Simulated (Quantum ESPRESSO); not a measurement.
# Bands by layer and vacuum level of bilayer MgCl2, part 4 of 6

How far below the vacuum do the levels of bilayer MgCl2 lie, and where along the normal do they sit?

Quantum ESPRESSO 7.5; DFT, PBEsol, plane waves, ultrasoft GBRV pseudopotentials, scalar-relativistic.

So far, gap on the k-mesh (eV): step 2 (the crystal that the slab is cut from) 4.77.

### Step 6. Projected DOS and spectra

projwfc.x splits the states by atom and shell, which the spectra need, since each shell has its own cross section.

projwfc.in reads:

```
&projwfc
  prefix = 'pes'
  outdir = './tmp'
  filpdos = 'pes'
  ngauss = 0
  degauss = 0.00882
  DeltaE = 0.05
  Emin = -33.13
  Emax = 8.87
/
```

Run with:

```sh
$ OMP_NUM_THREADS=1 mpirun -n 4 projwfc.x -in projwfc.in > projwfc.out
```

What it wrote:

```text
[banner, memory and clock lines left out]
Program PROJWFC v.7.5 starts

          URL

     ./tmp/pes.save/

     IMPORTANT: XC functional enforced from input :
     Exchange-correlation= PBESOL
                           (   1   4  10   8   0   0   0)
     Any further DFT definition will be discarded
     Please, verify this is what you really want

     negative rho (up, down):  6.131E-02 0.000E+00

     Gaussian broadening (read from input): ngauss,degauss=   0    0.008820

     Calling projwave ....
     one sub-group per band group will be used

     linear algebra parallelized on   4 procs

  Problem Sizes
  natomwfc =           26
  nx       =           13
  nbnd     =           35
  nkstot   =           15
  npwx     =         2645
  nkb      =          110

     Atomic states used for projection
     (read from pseudopotential files):

     state #   1: atom   1 (Cl ), wfc  1 (l=0 m= 1)
     state #   2: atom   1 (Cl ), wfc  2 (l=1 m= 1)
     state #   3: atom   1 (Cl ), wfc  2 (l=1 m= 2)
     state #   4: atom   1 (Cl ), wfc  2 (l=1 m= 3)
     state #   5: atom   2 (Mg ), wfc  1 (l=0 m= 1)
     state #   6: atom   2 (Mg ), wfc  2 (l=1 m= 1)
     state #   7: atom   2 (Mg ), wfc  2 (l=1 m= 2)
     state #   8: atom   2 (Mg ), wfc  2 (l=1 m= 3)
     state #   9: atom   2 (Mg ), wfc  3 (l=0 m= 1)
     state #  10: atom   3 (Cl ), wfc  1 (l=0 m= 1)
     state #  11: atom   3 (Cl ), wfc  2 (l=1 m= 1)
     state #  12: atom   3 (Cl ), wfc  2 (l=1 m= 2)
     state #  13: atom   3 (Cl ), wfc  2 (l=1 m= 3)
     state #  14: atom   4 (Cl ), wfc  1 (l=0 m= 1)
     state #  15: atom   4 (Cl ), wfc  2 (l=1 m= 1)
     state #  16: atom   4 (Cl ), wfc  2 (l=1 m= 2)
     state #  17: atom   4 (Cl ), wfc  2 (l=1 m= 3)
     state #  18: atom   5 (Mg ), wfc  1 (l=0 m= 1)
     state #  19: atom   5 (Mg ), wfc  2 (l=1 m= 1)
     state #  20: atom   5 (Mg ), wfc  2 (l=1 m= 2)
     state #  21: atom   5 (Mg ), wfc  2 (l=1 m= 3)
     state #  22: atom   5 (Mg ), wfc  3 (l=0 m= 1)
     state #  23: atom   6 (Cl ), wfc  1 (l=0 m= 1)
     state #  24: atom   6 (Cl ), wfc  2 (l=1 m= 1)
     state #  25: atom   6 (Cl ), wfc  2 (l=1 m= 2)
     state #  26: atom   6 (Cl ), wfc  2 (l=1 m= 3)

 k =   0.0000000000  0.0000000000  0.0000000000
==== e(   1) =   -77.34656 eV ====
     psi = 0.499*[#   5]+0.499*[#  18]
    |psi|^2 = 1.000
==== e(   2) =   -77.34656 eV ====
     psi = 0.499*[#   5]+0.499*[#  18]
    |psi|^2 = 1.000
==== e(   3) =   -44.32817 eV ====
     psi = 0.500*[#   6]+0.500*[#  19]
    |psi|^2 = 1.000
==== e(   4) =   -44.32815 eV ====
     psi = 0.500*[#   6]+0.500*[#  19]
    |psi|^2 = 1.000
==== e(   5) =   -44.30234 eV ====
     psi = 0.499*[#   8]+0.499*[#  20]
    |psi|^2 = 1.000
==== e(   6) =   -44.30234 eV ====
     psi = 0.499*[#   8]+0.499*[#  20]
    |psi|^2 = 1.000
==== e(   7) =   -44.29980 eV ====
     psi = 0.499*[#   7]+0.499*[#  21]
    |psi|^2 = 1.000
==== e(   8) =   -44.29980 eV ====
     psi = 0.499*[#   7]+0.499*[#  21]
    |psi|^2 = 1.000
==== e(   9) =   -17.45469 eV ====
     psi = 0.317*[#  10]+0.317*[#  14]+0.093*[#   9]+0.093*[#  22]+0.088*[#   1]
          +0.088*[#  23]
    |psi|^2 = 0.999
==== e(  10) =   -17.26340 eV ====
     psi = 0.255*[#   1]+0.255*[#  23]+0.156*[#  10]+0.156*[#  14]+0.085*[#   9]
          +0.085*[#  22]+0.002*[#  11]+0.002*[#  15]
    |psi|^2 = 0.999
==== e(  11) =   -16.99658 eV ====
     psi = 0.366*[#   1]+0.366*[#  23]+0.127*[#  10]+0.127*[#  14]+0.005*[#   9]
          +0.005*[#  22]
    |psi|^2 = 0.997
==== e(  12) =   -16.85465 eV ====
     psi = 0.302*[#  10]+0.302*[#  14]+0.195*[#   1]+0.195*[#  23]+0.001*[#  11]
          +0.001*[#  15]
    |psi|^2 = 0.997
==== e(  13) =    -6.33412 eV ====
     psi = 0.338*[#  11]+0.338*[#  15]+0.118*[#   2]+0.118*[#  24]+0.027*[#   9]
          +0.027*[#  22]+0.008*[#   1]+0.008*[#  23]+0.004*[#  10]+0.004*[#  14]

    |psi|^2 = 0.992
==== e(  14) =    -6.03874 eV ====
     psi = 0.262*[#   2]+0.262*[#  24]+0.155*[#  11]+0.155*[#  15]+0.054*[#   9]
          +0.054*[#  22]+0.014*[#  10]+0.014*[#  14]+0.011*[#   1]+0.011*[#  23]

    |psi|^2 = 0.994
==== e(  15) =    -5.75449 eV ====
     psi = 0.398*[#  13]+0.398*[#  16]+0.046*[#   3]+0.046*[#  26]+0.028*[#  12]
          +0.028*[#  17]+0.018*[#   4]+0.018*[#  25]
    |psi|^2 = 0.983
==== e(  16) =    -5.75449 eV ====
     psi = 0.398*[#  13]+0.398*[#  16]+0.046*[#   3]+0.046*[#  26]+0.028*[#  12]
          +0.028*[#  17]+0.018*[#   4]+0.018*[#  25]
    |psi|^2 = 0.983
[...]
psi = 0.417*[#   3]+0.417*[#  26]+0.056*[#  13]+0.056*[#  16]+0.013*[#  12]
          +0.013*[#  17]+0.003*[#   4]+0.003*[#  25]
[...]
psi = 0.417*[#   3]+0.417*[#  26]+0.056*[#  13]+0.056*[#  16]+0.013*[#  12]
          +0.013*[#  17]+0.003*[#   4]+0.003*[#  25]
[...]
psi = 0.342*[#   2]+0.342*[#  24]+0.143*[#  11]+0.143*[#  15]+0.006*[#   9]
          +0.006*[#  22]+0.002*[#  10]+0.002*[#  14]+0.001*[#   1]+0.001*[#  23]

[...]
psi = 0.281*[#  11]+0.281*[#  15]+0.207*[#   2]+0.207*[#  24]+0.005*[#   9]
          +0.005*[#  22]+0.003*[#  10]+0.003*[#  14]
[...]
psi = 0.244*[#  12]+0.244*[#  17]+0.235*[#   4]+0.235*[#  25]+0.017*[#   3]
          +0.017*[#  26]
[...]
psi = 0.244*[#  12]+0.244*[#  17]+0.235*[#   4]+0.235*[#  25]+0.017*[#   3]
          +0.017*[#  26]
[...]
psi = 0.239*[#   4]+0.239*[#  25]+0.209*[#  12]+0.209*[#  17]+0.037*[#  13]
          +0.037*[#  16]+0.012*[#   3]+0.012*[#  26]
[...]
psi = 0.239*[#   4]+0.239*[#  25]+0.209*[#  12]+0.209*[#  17]+0.037*[#  13]
          +0.037*[#  16]+0.012*[#   3]+0.012*[#  26]
[...]
+0.035*[#  23]+0.031*[#   2]+0.031*[#  24]+0.012*[#  11]+0.012*[#  15]

[...]
+0.031*[#  23]+0.017*[#  10]+0.017*[#  14]+0.015*[#   2]+0.015*[#  24]

[...]
+0.005*[#  14]+0.005*[#  11]+0.005*[#  15]+0.003*[#   1]+0.003*[#  23]

[...]
psi = 0.001*[#   2]+0.001*[#  11]+0.001*[#  15]+0.001*[#  24]
[...]
psi = 0.002*[#   9]+0.002*[#  22]
[...]
+0.001*[#  23]
[...]
psi = 0.002*[#   9]+0.002*[#  22]
[...]
psi = 0.006*[#   9]+0.006*[#  22]
[...]
psi = 0.005*[#   9]+0.005*[#  22]
[...]
psi = 0.008*[#   9]+0.008*[#  22]+0.002*[#  11]+0.002*[#  15]
[...]
k =   0.0000000000  0.1250000000  0.0000000000
[...]
psi = 0.499*[#   5]+0.499*[#  18]
[...]
+0.001*[#   1]+0.001*[#  23]
[...]
psi = 0.489*[#  13]+0.489*[#  16]+0.002*[#   3]+0.002*[#  26]
[...]
psi = 0.489*[#   3]+0.489*[#  26]+0.002*[#  13]+0.002*[#  16]
[...]
+0.002*[#   1]+0.002*[#  23]
[...]
+0.002*[#  10]+0.002*[#  14]
[...]
psi = 0.491*[#  12]+0.491*[#  17]+0.006*[#   4]+0.006*[#  25]
[...]
+0.009*[#  15]+0.009*[#  23]+0.008*[#   2]+0.008*[#  24]
[...]
+0.010*[#  10]+0.010*[#  14]+0.005*[#  11]+0.005*[#  15]
[...]
+0.001*[#   1]+0.001*[#  23]
[...]
k =   0.1250000000  0.1250000000  0.0000000000
[...]
+0.001*[#   9]+0.001*[#  22]
[...]
+0.001*[#   3]+0.001*[#  26]
[...]
+0.003*[#  16]+0.003*[#  26]
[...]
+0.002*[#   3]+0.002*[#  26]
[...]
+0.002*[#   1]+0.002*[#  23]
[...]
k =   0.1250000000  0.2500000000  0.0000000000
[...]
+0.033*[#   2]+0.033*[#  24]
[...]
+0.008*[#  12]+0.008*[#  17]
[...]
k =   0.1250000000  0.3750000000  0.0000000000
[...]
k =   0.1250000000 -0.5000000000  0.0000000000
[...]
k =   0.2500000000  0.2500000000  0.0000000000
[...]
k =   0.2500000000  0.3750000000  0.0000000000
[...]
k =   0.2500000000 -0.5000000000  0.0000000000
[...]
+0.001*[#   5]+0.001*[#  18]
[...]
+0.001*[#  10]+0.001*[#  14]
[...]
+0.003*[#   1]+0.003*[#  23]
[...]
k =   0.3750000000  0.3750000000  0.0000000000
[...]
+0.004*[#  12]+0.004*[#  17]+0.002*[#   4]+0.002*[#  25]
[...]
+0.001*[#   4]+0.001*[#  25]+0.001*[#   9]+0.001*[#  22]
[...]
+0.001*[#   9]+0.001*[#  22]+0.001*[#  11]+0.001*[#  15]
[...]
+0.007*[#   2]+0.007*[#  24]+0.001*[#  10]+0.001*[#  14]
[...]
+0.001*[#  15]+0.001*[#  23]+0.001*[#   9]+0.001*[#  22]
[...]
+0.001*[#   1]+0.001*[#  23]
[...]
+0.001*[#   2]+0.001*[#  24]
[...]
+0.002*[#   3]+0.002*[#  26]
[...]
+0.002*[#  10]+0.002*[#  14]+0.001*[#   1]+0.001*[#  23]
[...]
+0.002*[#   1]+0.002*[#  23]
[...]
k =   0.3750000000 -0.5000000000  0.0000000000
[...]
psi = 0.499*[#   7]+0.499*[#  21]
[...]
psi = 0.499*[#   7]+0.499*[#  21]
[...]
+0.001*[#   1]+0.001*[#   5]+0.001*[#  18]+0.001*[#  23]
[...]
+0.001*[#   5]+0.001*[#  10]+0.001*[#  14]+0.001*[#  18]
[...]
+0.020*[#  15]+0.006*[#   9]+0.006*[#  22]+0.002*[#   2]+0.002*[#  24]

[...]
+0.089*[#  17]+0.010*[#   2]+0.010*[#  24]+0.001*[#  10]+0.001*[#  14]

[...]
+0.020*[#  16]+0.016*[#   2]+0.016*[#  24]+0.002*[#  10]+0.002*[#  14]

[...]
+0.018*[#  16]+0.003*[#   3]+0.003*[#  26]+0.002*[#   1]+0.002*[#  23]
          +0.001*[#   9]+0.001*[#  22]
[...]
+0.069*[#  15]+0.005*[#   2]+0.005*[#  24]
[...]
+0.003*[#  26]+0.003*[#  11]+0.003*[#  15]+0.002*[#  13]+0.002*[#  16]

[...]
+0.004*[#  16]+0.003*[#  11]+0.003*[#  15]+0.002*[#   3]+0.002*[#  26]

[...]
+0.027*[#  16]+0.002*[#  11]+0.002*[#  15]
[...]
+0.043*[#  26]+0.002*[#  10]+0.002*[#  11]+0.002*[#  14]+0.002*[#  15]
          +0.002*[#   2]+0.002*[#   5]+0.002*[#  18]+0.002*[#  24]+0.001*[#   1]
[...]
+0.005*[#  16]+0.001*[#   1]+0.001*[#  23]
[...]
+0.008*[#  26]+0.001*[#  10]+0.001*[#  14]
[...]
k =  -0.5000000000 -0.5000000000  0.0000000000
[...]
psi = 0.499*[#   6]+0.499*[#  19]
[...]
psi = 0.499*[#   6]+0.499*[#  19]
[...]
psi = 0.499*[#   8]+0.499*[#  20]
[...]
psi = 0.499*[#   8]+0.499*[#  20]
[...]
psi = 0.499*[#   7]+0.499*[#  21]
[...]
psi = 0.499*[#   7]+0.499*[#  21]
[...]
+0.107*[#  22]+0.001*[#   5]+0.001*[#  18]
[...]
+0.113*[#  22]+0.001*[#   5]+0.001*[#  18]
[...]
+0.002*[#  22]
[...]
+0.001*[#  14]
[...]
psi = 0.415*[#  11]+0.415*[#  15]+0.073*[#   2]+0.073*[#  24]+0.001*[#  10]
          +0.001*[#  14]
[...]
psi = 0.415*[#   2]+0.415*[#  24]+0.074*[#  11]+0.074*[#  15]+0.002*[#   1]
          +0.002*[#  23]
[...]
psi = 0.415*[#   2]+0.415*[#  24]+0.074*[#  11]+0.074*[#  15]+0.002*[#   1]
          +0.002*[#  23]
[...]
psi = 0.366*[#   4]+0.366*[#  25]+0.132*[#  12]+0.132*[#  17]
[...]
psi = 0.335*[#  12]+0.335*[#  17]+0.164*[#   4]+0.164*[#  25]
[...]
psi = 0.003*[#   2]+0.003*[#  24]+0.002*[#  11]+0.002*[#  15]
[...]
psi = 0.003*[#   2]+0.003*[#  24]+0.002*[#  11]+0.002*[#  15]
[...]
psi = 0.004*[#  11]+0.004*[#  15]+0.004*[#   2]+0.004*[#  24]
[...]
==== e(  28) =     3.19860 eV ====
     psi = 0.004*[#  11]+0.004*[#  15]+0.004*[#   2]+0.004*[#  24]
    |psi|^2 = 0.016
==== e(  29) =     3.84136 eV ====
     psi = 0.192*[#   9]+0.192*[#  22]+0.037*[#   3]+0.037*[#  26]+0.030*[#  13]
          +0.030*[#  16]+0.001*[#   5]+0.001*[#  18]
    |psi|^2 = 0.522
==== e(  30) =     4.41075 eV ====
     psi = 0.275*[#   9]+0.275*[#  22]+0.048*[#  13]+0.048*[#  16]+0.045*[#   3]
          +0.045*[#  26]+0.002*[#   5]+0.002*[#  18]
    |psi|^2 = 0.739
==== e(  31) =     5.11786 eV ====
     psi = 0.003*[#   4]+0.003*[#  25]+0.001*[#  12]+0.001*[#  17]
    |psi|^2 = 0.008
==== e(  32) =     5.62285 eV ====
     psi = 0.004*[#  12]+0.004*[#  17]+0.002*[#   4]+0.002*[#  25]
    |psi|^2 = 0.013
==== e(  33) =     6.34838 eV ====
     psi = 0.026*[#   9]+0.026*[#  22]+0.006*[#  13]+0.006*[#  16]+0.002*[#   3]
          +0.002*[#  26]
    |psi|^2 = 0.068
==== e(  34) =     7.02416 eV ====
     psi = 0.075*[#   9]+0.075*[#  22]+0.009*[#   3]+0.009*[#  26]+0.007*[#  13]
          +0.007*[#  16]
    |psi|^2 = 0.183
==== e(  35) =     7.30381 eV ====
     psi = 0.151*[#   9]+0.151*[#  22]+0.018*[#  13]+0.018*[#  16]+0.016*[#   3]
          +0.016*[#  26]
    |psi|^2 = 0.369

Lowdin Charges:

     Atom #   1: total charge =   7.6702, s =  1.9282,
     Atom #   1: total charge =   7.6702, p =  5.7420, pz=  1.9176, px=  1.8453, py=  1.9790,
     Atom #   2: total charge =   8.5113, s =  2.5115,
     Atom #   2: total charge =   8.5113, p =  5.9998, pz=  1.9999, px=  1.9999, py=  1.9999,
     Atom #   3: total charge =   7.6687, s =  1.9281,
     Atom #   3: total charge =   7.6687, p =  5.7406, pz=  1.9152, px=  1.9786, py=  1.8469,
     Atom #   4: total charge =   7.6687, s =  1.9281,
     Atom #   4: total charge =   7.6687, p =  5.7406, pz=  1.9152, px=  1.8469, py=  1.9786,
     Atom #   5: total charge =   8.5113, s =  2.5115,
     Atom #   5: total charge =   8.5113, p =  5.9998, pz=  1.9999, px=  1.9999, py=  1.9999,
     Atom #   6: total charge =   7.6702, s =  1.9282,
     Atom #   6: total charge =   7.6702, p =  5.7420, pz=  1.9176, px=  1.9790, py=  1.8453,
     Spilling Parameter:   0.0062
```

Elapsed: 1.2 s, on 4 MPI ranks of Arm Neoverse V2, shared host.

This step gave:

* zero of energy: valence-band maximum
* gap from the DOS mesh: 5.04 eV
* share of occupied states in no projected shell: 0.009 of the occupied states in the window

The DOS has structure finer than the step of the table below, so its rows give means over 1 eV, whole bins alone (the curve runs from -14.9 to 9.46 eV). Peaks (eV: height): total -12.6: 22.2, -1.4: 15.1, -0.8: 12.6, -0.1: 17.9; Cl 3p -2.7: 4.39, -1.4: 14.7, -0.8: 12.3, -0.1: 17.8; Cl 3s -12.6: 21.7; Mg 3s -2.7: 0.943, 6.4: 1.28, 7.0: 1.70, 8.7: 1.16; Mg 3p* 7.8: 4.42, 8.2: 6.44, 8.7: 6.32, 9.1: 6.62.

* holds the states left over by the projection beside any projected weight of its own. Table of DOS by E, zero at the valence-band maximum; means over each step; values in states/eV/cell:

```
E (eV)  total    Cl 3p    Cl 3s    Mg 3s   Mg 3p*
   -14      0        0        0   3.0e-6        0
   -13   7.20   0.0223     6.80    0.367  0.00268
   -12  0.802  0.00218    0.791  0.00567   3.7e-4
   -11      0        0        0        0        0
   -10      0        0        0        0        0
    -9      0        0        0        0        0
    -8      0        0        0        0        0
    -7      0        0        0        0        0
    -6      0        0        0        0        0
    -5      0        0        0        0        0
    -4      0        0        0        0        0
    -3   2.38     1.92   0.0331    0.400   0.0210
    -2   5.43     5.05   0.0584    0.229   0.0944
    -1   9.85     9.65   0.0277   0.0330    0.143
     0   6.34     6.29  0.00557  0.00463   0.0416
     1      0        0        0        0        0
     2      0        0        0        0        0
     3      0        0        0        0        0
     4      0        0        0        0        0
     5  0.149   0.0153   0.0220    0.103  0.00801
     6  0.976    0.120   0.0886    0.571    0.196
     7   3.51    0.261    0.102     1.06     2.09
     8   5.25    0.186   0.0287    0.501     4.53
```

This run's widths, added to any smearing of the DOS itself: Gaussian 0.3 eV, Lorentzian 0.05 eV. Intensity against binding energy, zero at the valence-band maximum; values in % of the maximum within 13 eV:

```
binding energy (eV)  21.2 eV  100 eV  1486.7 eV  5414.7 eV  9251.7 eV
                 -1    0.568   0.527      0.148     0.0497     0.0317
                  0     74.8    68.5       19.1       6.11       3.74
                  1     73.3    68.5       18.7       6.09       3.78
                  2     42.6    39.5       11.5       4.08       2.72
                  3     16.4    15.4       4.76       1.84       1.29
                  4    0.285   0.273     0.0833     0.0335     0.0243
                  5    0.125   0.124     0.0407     0.0190     0.0150
                  6   0.0731  0.0779     0.0291     0.0164     0.0141
                  7   0.0486  0.0587     0.0262     0.0178     0.0163
                  8   0.0348  0.0521     0.0289     0.0229     0.0218
                  9   0.0262  0.0563     0.0388     0.0343     0.0335
                 10   0.0204  0.0794     0.0659     0.0623     0.0616
                 11   0.0164   0.172      0.161      0.158      0.158
                 12        -    1.37       1.35       1.35       1.35
                 13        -    34.5       35.4       35.3       35.3
                 14        -   0.289      0.285      0.284      0.283
```

Maxima picked by a test of local sharpness, so broad peaks and shoulders can be missing; peaks within 0.45 eV of a curve's cut are left out. Valence peaks, by row:

```
photon energy (eV)  binding energy (eV)  height (% of the maximum within 13 eV)  main shell  its share (%)
              21.2                2.663                                   31.31       Cl 3p           99.1
              21.2                1.413                                   98.02       Cl 3p          99.94
              21.2               0.8126                                   85.24       Cl 3p          99.97
              21.2               0.1626                                     100       Cl 3p          99.99
               100                12.66                                     100       Cl 3s          98.96
               100                2.663                                   30.17       Cl 3p           94.7
               100                1.413                                   91.12       Cl 3p          99.33
               100               0.8126                                   80.41       Cl 3p           99.6
               100               0.1626                                   91.42       Cl 3p          99.84
              1487                12.66                                     100       Cl 3s          99.43
              1487                2.663                                   9.102       Cl 3p          86.42
              1487                1.413                                   25.23       Cl 3p          98.35
              1487               0.8126                                   21.69       Cl 3p          98.96
              1487               0.1626                                    25.5       Cl 3p          99.65
              5415                12.66                                     100       Cl 3s          99.61
              5415                1.413                                   8.293       Cl 3p          95.34
              5415               0.8126                                   7.044       Cl 3p          96.98
              5415               0.1626                                    8.19       Cl 3p             99
              9252                12.66                                     100       Cl 3s          99.66
              9252                1.413                                   5.194       Cl 3p           92.7
              9252               0.8126                                   4.369       Cl 3p           95.2
              9252               0.1626                                   5.018       Cl 3p          98.39
```

The intensity has structure finer than the step of the table below, so its rows give means over 1 eV, whole bins alone (the curve runs from -14.9 to 1.46 eV). Peaks (eV: height): Cl K-beta -1.3: 99.9; Cl K-beta, E along x -1.4: 99.5, -0.2: 95.1; Cl K-beta, E along y -1.4: 99.5, -0.2: 95.1; Cl K-beta, E along z -0.8: 141; Cl L2,3 -12.6: 98.4.

Shapes are the site's partial DOS without matrix elements, which overweights lines from ligand s bands. Intensity against emission energy less the core level's binding energy, zero at the valence-band maximum; means over each step; values in % of the unpolarised maximum:

```
emission energy less the core level's binding energy (eV)  Cl K-beta  Cl K-beta, E along x  Cl K-beta, E along y  Cl K-beta, E along z  Cl L2,3  Mg L2,3
                                                      -14      0.206                 0.194                 0.194                 0.232    0.571   0.0178
                                                      -13      0.383                 0.280                 0.280                 0.590     40.7     42.3
                                                      -12      0.338                 0.287                 0.287                 0.440     9.34     1.31
                                                      -11      0.327                 0.323                 0.323                 0.336    0.283  0.00244
                                                      -10      0.397                 0.399                 0.399                 0.393    0.103  0.00111
                                                       -9      0.505                 0.511                 0.511                 0.493   0.0539   7.8e-4
                                                       -8      0.670                 0.681                 0.681                 0.647   0.0332   7.2e-4
                                                       -7      0.936                 0.958                 0.958                 0.892   0.0227   8.4e-4
                                                       -6       1.41                  1.46                  1.46                  1.32   0.0168  0.00122
                                                       -5       2.42                  2.55                  2.55                  2.17   0.0137  0.00235
                                                       -4       5.68                  6.28                  6.28                  4.49   0.0141   0.0120
                                                       -3       26.0                  30.8                  30.8                  16.5    0.228     46.2
                                                       -2       64.4                  65.9                  65.9                  61.5    0.394     27.4
                                                       -1       97.4                  85.8                  85.8                   121    0.190     3.88
                                                        0       67.1                  70.8                  70.8                  59.8   0.0464    0.548
```

[end of part 4 of 6]

[Logs are printed without paths, hosts, clocks, repeated set-up lines and the standing remarks that a program may print on its own settings, such as how far it seeks lower states.]

[Hosts, paths, dates, database ids (printed as entryN), source tags and the programs' standing remarks are cut or masked in the printed files.]

[Maps of the electrostatic potential energy from the unnamed code leave out the sawtooth potential of an applied field or a dipole correction, so their vacuum need not be flat; work functions include it.]
